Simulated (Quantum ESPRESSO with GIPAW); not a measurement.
# From a shielding tensor to span, skew and asymmetry: 15N in P3N5

A GIPAW calculation (PBEsol, plane-wave PAW, Quantum ESPRESSO with GIPAW in a patched development version; no macroscopic shape term) gives this shielding tensor, in ppm and Cartesian axes, for one N site of P3N5 (atom 8; bound to P2; site symmetry 1):

```
    106.85       11.29        7.03
     19.31      131.49       18.16
      8.43       18.25      117.12
```

The cell is the C2/c form of a database entry, atoms relaxed, static and at 0 K.

**Task.** Find the isotropic shielding, the principal values, span and skew, and the reduced anisotropy and asymmetry.

1. The isotropic value is a third of the trace: (106.85 + 131.49 + 117.12) / 3 = 118.5 ppm.

2. Line positions depend to first order on the symmetric part alone, (σ + σᵀ)/2. The antisymmetric part, at most 4.0 ppm here, drops out. Less the isotropic value, the symmetric part is

```
    -11.64       15.30        7.73
     15.30       13.00       18.20
      7.73       18.20       -1.37
```

3. For this traceless matrix D, let p = tr(D²)/6 = 259.5 and q = det(D)/2 = 3956. With φ = arccos(q / p^(3/2)) / 3 = 6.28°, the eigenvalues are 2√p cos(φ + 120°·m): 32.0, -13.0 and -19.1. So σ11 = 99.4, σ22 = 105.5 and σ33 = 150.5 ppm.

4. Span Ω = σ33 − σ11 = 51.1 ppm. Skew κ = 3(σ_iso − σ22)/Ω = 0.76.

5. In the Haeberlen order, zz is the value farthest from σ_iso (150.5), yy the nearest (105.5). The reduced anisotropy is σ_zz − σ_iso = 32.0 ppm and η = (σ_yy − σ_xx)/(σ_zz − σ_iso) = 0.19.

6. From the shielding alone, a static powder pattern of a rigid site is 51.1 ppm wide, with its peak 45.0 ppm from the most shielded edge.

Measured cost of this study's runs, whether or not they are used above (PBEsol, P3N5, 16 atoms, k-mesh 4×4×3, cutoff 55 Ry), all on 4 MPI ranks of Arm Neoverse V1, shared host:

| program | run | wall time |
| --- | --- | --- |
| Quantum ESPRESSO's pw.x | SCF | 2 min |
| Quantum ESPRESSO's gipaw.x | NMR shieldings | 21 min |

Each time is that of one step. Some steps read the files of earlier runs, which need not all be listed here.

[Banner, clock, file and message-heading lines were taken out of the pw.x and gipaw.x logs.]

[Logs are printed without paths, hosts, clocks, repeated set-up lines and the standing remarks that a program may print on its own settings, such as how far it seeks lower states.]

[Hosts, paths, dates, database ids (printed as entryN), source tags and the programs' standing remarks are cut or masked in the printed files.]

[This study's Quantum ESPRESSO runs used a patched development version (8.0dev).]
